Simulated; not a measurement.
# Collinear magnetic orders of Ca2CuO3, part 2 of 2

A self-consistent run ends on one state, which hangs on the start. Several orders of Ca2CuO3 are therefore started and their energies compared.

Plane-wave spin-polarised DFT; first run at PBEsol with U = 6 eV on Cu d; each input names its own settings.

So far, largest site moment (μB): step 3 (order 2, typed as antiferro q=(0,1/2,0) +−) 0.234; step 4 (run 3 (antiferro q=(0,0,1/2) +−)) 0.451.

### 5. Run 4 (antiferro q=(0,1/2,1/2) +−)

Level of this step: PBEsol with U = 6 eV on Cu d; plane-wave spin-polarised DFT, collinear, default PAW files, self-consistent single point.

To compare like with like, the orbital state of the lowest run so far is carried over.

This order needs a doubled cell of 12 atoms.

This run holds the same structure in another cell (b 6.609 → 13.217 Å, c 13.217 → 3.259 Å, α 151.5 → 75.7°, β 146.8 → 104.3°).

The input, input.yaml:

```yaml
crystal:
  lattice:
    - [-1.6295, 1.8895, 6.1195]
    - [3.259, -3.779, 12.239]
    - [3.259, 0.0, 0.0]
  atoms:
    - { symbol: Ca, position: [0.85, 0.925, 0.5] }
    - { symbol: Ca, position: [0.85, 0.425, 0.5] }
    - { symbol: Ca, position: [0.15, 0.075, 0.5] }
    - { symbol: Ca, position: [0.15, 0.575, 0.5] }
    - { symbol: Cu, position: [0.5, 0.75, 0.5], spin: 1.0 }
    - { symbol: Cu, position: [0.5, 0.25, 0.5], spin: -1.0 }
    - { symbol: O, position: [0.66, 0.83, 0.5] }
    - { symbol: O, position: [0.66, 0.33, 0.5] }
    - { symbol: O, position: [0.34, 0.17, 0.5] }
    - { symbol: O, position: [0.34, 0.67, 0.5] }
    - { symbol: O, position: [0.0, 0.0, 0.0] }
    - { symbol: O, position: [0.0, 0.5, 0.0] }
magnetization:
  spin_polarized: true
kpoints:
  mp_grid: { grid: [10, 5, 10] }
hamiltonian:
  xc: pbesol
  hubbard:
    occupation_matrices:
      a2_more:
        matrix:
          - [0.9704, 0.0, 0.0, -0.0035, 0.0]
          - [0.0, 0.998, 0.0, 0.0, 0.0]
          - [0.0, 0.0, 0.9972, 0.0, 0.0]
          - [-0.0035, 0.0, 0.0, 0.9695, 0.0]
          - [0.0, 0.0, 0.0, 0.0, 0.9974]
      a2_less:
        matrix:
          - [0.6662, 0.0, 0.0, -0.1813, 0.0]
          - [0.0, 0.9979, 0.0, 0.0, 0.0]
          - [0.0, 0.0, 0.9971, 0.0, 0.0]
          - [-0.1813, 0.0, 0.0, 0.8603, 0.0]
          - [0.0, 0.0, 0.0, 0.0, 0.9972]
    sites:
      - { site: 4, l: d, u_eff: 6.0, starting_ns: [{ spin: up, occupation_matrix: a2_more }, { spin: down, occupation_matrix: a2_less }] }
      - { site: 5, l: d, u_eff: 6.0, starting_ns: [{ spin: up, occupation_matrix: a2_less }, { spin: down, occupation_matrix: a2_more }] }
scf:
  occupations: { method: fermi_dirac, width: 0.02 }
  lower_state_search: "off"
checkpoint:
  write: ground.run
  compress: false
  write_wavefunctions: false
  write_every: 100000
```

Started as:

```
$ dft run input.yaml --threads 8 --pin off --max-ram 15360MiB --backend cpu --events-out ev --progress --plain --runs-dir out
```

Numbers of over 12 decimals in the logs are rounded to 6 here.

What it wrote:

```text
[...]
Crystal: 12 atoms, lattice volume = 150.733 Å³
Basis set: ecut = 420 eV, 2947 PW (Γ)
Bands: 70, of which v1, the nominal top of the filled ones, is band 57 counted from 1 (56 counted from 0)
Symmetry: 4 space group operations
[...]
k-points: 141 of 500
[...]
Starting moments: Σ|m| = 2 μB on 2 of 12 sites
[...]
--- Specified on-site occupations, and those of the state reported ---
  electrons in the specified blocks: 18.9024 specified, 18.9025 found
  site 5 (l=d) ↑: largest change of an orbital's occupation 0.0006; electrons 4.5187 specified, 4.5191 found; spectral distance 0.0003
  site 4 (l=d) ↓: largest change of an orbital's occupation 0.0006; electrons 4.5187 specified, 4.5191 found; spectral distance 0.0003
[...]
Occupation matrices written to <dir>
[key lines of the parts left out:]
SCF converged after 16 iterations
Magnetization: 0.0000 μB (57.0000 up, 57.0000 down)
Free energy (F): -23726.844486 eV
Fermi energy:    9.830699 eV
```

Elapsed: 16 s, on 8 threads of Arm Neoverse V2, shared host; peak memory 2.4 GiB.

The run ends antiferromagnetic, with moments up to 0.450 μB, 17.3 meV an atom below the first run in free energy.

### 6. Order 5, typed as ferro +

An open shell under U can end in several orbital states, so this order is run again from the occupation matrices of the lowest run so far.

The input, input.yaml:

```yaml
crystal:
  lattice:
    - [-1.6295, 1.8895, 6.1195]
    - [1.6295, -1.8895, 6.1195]
    - [1.6295, 1.8895, -6.1195]
  atoms:
    - { symbol: Ca, position: [0.85, 0.35, 0.5] }
    - { symbol: Ca, position: [0.15, 0.65, 0.5] }
    - { symbol: Cu, position: [0.5, 0.0, 0.5], spin: 1.0 }
    - { symbol: O, position: [0.66, 0.16, 0.5] }
    - { symbol: O, position: [0.34, 0.84, 0.5] }
    - { symbol: O, position: [0.0, 0.0, 0.0] }
magnetization:
  spin_polarized: true
kpoints:
  mp_grid: { grid: [10, 10, 10] }
hamiltonian:
  xc: pbesol
  hubbard:
    occupation_matrices:
      a2_more:
        matrix:
          - [0.9704, 0.0, 0.0, -0.0035, 0.0]
          - [0.0, 0.998, 0.0, 0.0, 0.0]
          - [0.0, 0.0, 0.9972, 0.0, 0.0]
          - [-0.0035, 0.0, 0.0, 0.9695, 0.0]
          - [0.0, 0.0, 0.0, 0.0, 0.9974]
      a2_less:
        matrix:
          - [0.6662, 0.0, 0.0, -0.1813, 0.0]
          - [0.0, 0.9979, 0.0, 0.0, 0.0]
          - [0.0, 0.0, 0.9971, 0.0, 0.0]
          - [-0.1813, 0.0, 0.0, 0.8603, 0.0]
          - [0.0, 0.0, 0.0, 0.0, 0.9972]
    sites:
      - { site: 2, l: d, u_eff: 6.0, starting_ns: [{ spin: up, occupation_matrix: a2_more }, { spin: down, occupation_matrix: a2_less }] }
scf:
  occupations: { method: fermi_dirac, width: 0.02 }
  lower_state_search: "off"
checkpoint:
  write: ground.run
  compress: false
  write_wavefunctions: false
  write_every: 100000
```

What it wrote:

```text
[...]
Crystal: 6 atoms, lattice volume = 75.366 Å³
Basis set: ecut = 420 eV, 1483 PW (Γ), FFT grids on a1+a3, a2+a3, a3
Bands: 35, of which v1, the nominal top of the filled ones, is band 29 counted from 1 (28 counted from 0)
Symmetry: 8 space group operations
[...]
k-points: 171 of 1000
[...]
Starting moments: Σ|m| = 1 μB on 1 of 6 sites
[...]
k-point 1 ↑: bands = [... 25 lower, 7.9978, 8.1496, 8.1499, 8.6437, 12.3746, 13.5537, 14.0020, 15.1861, ... 2 higher]
  k-point 2 ↑: bands = [... 25 lower, 7.7765, 7.9324, 8.0579, 9.3909, 13.1571, 14.3208, 14.8362, 15.2174, ... 2 higher]
  k-point 170 ↓: bands = [... 25 lower, 7.9931, 8.2952, 8.3065, 8.6281, 12.4031, 13.9241, 14.2282, 14.4427, ... 2 higher]
Occupation matrices written to <dir>
[key lines of the parts left out:]
SCF converged after 53 iterations
Magnetization: 0.0000 μB (28.5000 up, 28.5000 down)
Free energy (F): -11863.318169 eV
Fermi energy:    9.792919 eV
```

Wall time 81 s (8 threads); peak memory 2.3 GiB.

The run ends non-magnetic by the rule used here (no moment over 0.15 μB; the largest is 0.000).

It ends on the same state as the earlier run of this order.

### 7. Start 6: antiferro q=(0,1/2,0) +−

The same order again, its shells started from the orbital state of the lowest run.

The input, input.yaml:

```yaml
crystal:
  lattice:
    - [-1.6295, 1.8895, 6.1195]
    - [3.259, -3.779, 12.239]
    - [1.6295, 1.8895, -6.1195]
  atoms:
    - { symbol: Ca, position: [0.85, 0.175, 0.5] }
    - { symbol: Ca, position: [0.85, 0.675, 0.5] }
    - { symbol: Ca, position: [0.15, 0.325, 0.5] }
    - { symbol: Ca, position: [0.15, 0.825, 0.5] }
    - { symbol: Cu, position: [0.5, 0.0, 0.5], spin: 1.0 }
    - { symbol: Cu, position: [0.5, 0.5, 0.5], spin: -1.0 }
    - { symbol: O, position: [0.66, 0.08, 0.5] }
    - { symbol: O, position: [0.66, 0.58, 0.5] }
    - { symbol: O, position: [0.34, 0.42, 0.5] }
    - { symbol: O, position: [0.34, 0.92, 0.5] }
    - { symbol: O, position: [0.0, 0.0, 0.0] }
    - { symbol: O, position: [0.0, 0.5, 0.0] }
magnetization:
  spin_polarized: true
kpoints:
  mp_grid: { grid: [10, 5, 10] }
hamiltonian:
  xc: pbesol
  hubbard:
    occupation_matrices:
      a2_more:
        matrix:
          - [0.9704, 0.0, 0.0, -0.0035, 0.0]
          - [0.0, 0.998, 0.0, 0.0, 0.0]
          - [0.0, 0.0, 0.9972, 0.0, 0.0]
          - [-0.0035, 0.0, 0.0, 0.9695, 0.0]
          - [0.0, 0.0, 0.0, 0.0, 0.9974]
      a2_less:
        matrix:
          - [0.6662, 0.0, 0.0, -0.1813, 0.0]
          - [0.0, 0.9979, 0.0, 0.0, 0.0]
          - [0.0, 0.0, 0.9971, 0.0, 0.0]
          - [-0.1813, 0.0, 0.0, 0.8603, 0.0]
          - [0.0, 0.0, 0.0, 0.0, 0.9972]
    sites:
      - { site: 4, l: d, u_eff: 6.0, starting_ns: [{ spin: up, occupation_matrix: a2_more }, { spin: down, occupation_matrix: a2_less }] }
      - { site: 5, l: d, u_eff: 6.0, starting_ns: [{ spin: up, occupation_matrix: a2_less }, { spin: down, occupation_matrix: a2_more }] }
scf:
  occupations: { method: fermi_dirac, width: 0.02 }
  lower_state_search: "off"
checkpoint:
  write: ground.run
  compress: false
  write_wavefunctions: false
  write_every: 100000
```

What it wrote:

```text
[...]
Crystal: 12 atoms, lattice volume = 150.733 Å³
Basis set: ecut = 420 eV, 2947 PW (Γ)
Bands: 70, of which v1, the nominal top of the filled ones, is band 57 counted from 1 (56 counted from 0)
Symmetry: 4 space group operations
[...]
k-points: 141 of 500
[...]
Starting moments: Σ|m| = 2 μB on 2 of 12 sites
[...]
k-point 0 ↑: bands = [... 53 lower, 8.0215, 8.2419, 8.3528, 8.3554, 8.9052, 11.9561, 13.2108, 13.6014, ... 9 higher]
  k-point 1 ↑: bands = [... 53 lower, 8.0296, 8.1505, 8.1614, 8.3827, 9.2622, 12.3540, 13.5266, 13.5687, ... 9 higher]
  k-point 2 ↑: bands = [... 53 lower, 7.9493, 8.0277, 8.0932, 9.0521, 9.9251, 13.1367, 13.3193, 14.3367, ... 9 higher]
  k-point 140 ↓: bands = [... 53 lower, 7.7503, 7.9718, 7.9943, 8.1273, 8.9853, 13.1704, 13.5756, 14.2238, ... 9 higher]
Occupation matrices written to <dir>
[key lines of the parts left out:]
SCF converged after 53 iterations
Magnetization: 0.0000 μB (57.0000 up, 57.0000 down)
Free energy (F): -23726.585358 eV
Fermi energy:    9.849494 eV
```

Elapsed: 2.3 min, on 8 threads; peak memory 4.8 GiB; 18 min of CPU time.

The run ends antiferromagnetic, with moments up to 0.234 μB, 4.25 meV an atom above the first run in free energy.

It ends on the same state as the earlier run of this order.

### 8. Ranking

Lowest of the starts tried; no proof of the ground state; «order kept» is no where a typed moment turned over or fell under 0.15 μB. Ranking, by row:

| typed order | final state | order kept | energy over the lowest (meV an atom) | energy (meV a magnetic atom) | largest moment (μB) | net moment (μB a cell) | atoms |
| --- | --- | --- | --- | --- | --- | --- | --- |
| antiferro q=(0,0,1/2) +- | antiferromagnetic | yes | 0 | 0 | 0.451 | 0 | 12 |
| antiferro q=(0,1/2,1/2) +- | antiferromagnetic | yes | 0.172 | 1.032 | 0.45 | 0 | 12 |
| ferro + | non-magnetic | no | 17.52 | 105.1 | 0 | 0 | 6 |
| antiferro q=(0,1/2,0) +- | antiferromagnetic | yes | 21.77 | 130.6 | 0.234 | 0 | 12 |

### 9. Check by the couplings

Couplings from a run on the lowest state (constrained moments), the nearest shells, then any above a tenth of the largest J:

| pair | distance (Å) | mean J (meV) | range within the shell (meV) |
| --- | --- | --- | --- |
| Cu–Cu | 3.26 | -0.143 | 0 |
| Cu–Cu | 3.78 | -27.5 | 0 |
| Cu–Cu | 4.99 | 0.0523 | 0.015 |
| Cu–Cu | 6.52 | -0.00108 | 0 |
| Cu–Cu | 6.61 | -0.0413 | 0.029 |
| Cu–Cu | 7.53 | -7.7e-4 | 0 |
| Cu–Cu | 7.56 | 3.50 | 0 |
| Cu–Cu | 8.06 | 0.00169 | 0 |

With E = −Σ J e·e over ordered pairs, summed pair by pair out to 11.66 Å, the orders cost (meV a magnetic atom):

```csv
typed order,self-consistent,from the couplings
"antiferro q=(0,0,1/2) +-",0.0,0.0
"antiferro q=(0,1/2,1/2) +-",1.0,1.0
"antiferro q=(0,1/2,0) +-",130.6,112.4
```

### 10. Results

| Item | Value |
| --- | --- |
| lowest state found | antiferromagnetic (typed antiferro q=(0,0,1/2) +−) |
| largest site moment in that state | 0.451 μB |
| net moment a cell in that state | 0 μB |
| next state | antiferromagnetic, 1.03 meV a magnetic atom higher |

Of the runs that finished, the antiferromagnetic state from the start «antiferro q=(0,0,1/2) +−» lies lowest, with moments up to 0.451 μB, 1.0 meV a magnetic atom below the next, another antiferromagnetic state. The two lowest states lie so close that the mesh, the functional or spin–orbit coupling could swap them. 1 of 4 starts lost or turned typed moments, so their energies belong to the state reached, not the one typed. The couplings rank the orders as the self-consistent runs do; the largest miss is 18.2 meV, on an order at 131 meV.

What this leaves open: Only 4 distinct end states were reached, which is no proof of the ground state: further patterns and wavevectors are not in the ranking. The cell is a database entry; whether it is the phase that this substance takes at low temperature was not checked, so the results belong to this structure alone.

[Logs and program files are shortened in this print: banners, set-up blocks, solver, clock and traceback lines can be left out without a mark of their own.]

[Logs are printed without paths, hosts, clocks, repeated set-up lines and the standing remarks that a program may print on its own settings, such as how far it seeks lower states.]

[Hosts, paths, dates, database ids (printed as entryN), source tags and the programs' standing remarks are cut or masked in the printed files.]

[Where a cell is said to come from a database of computed structures, the database is the Materials Project.]
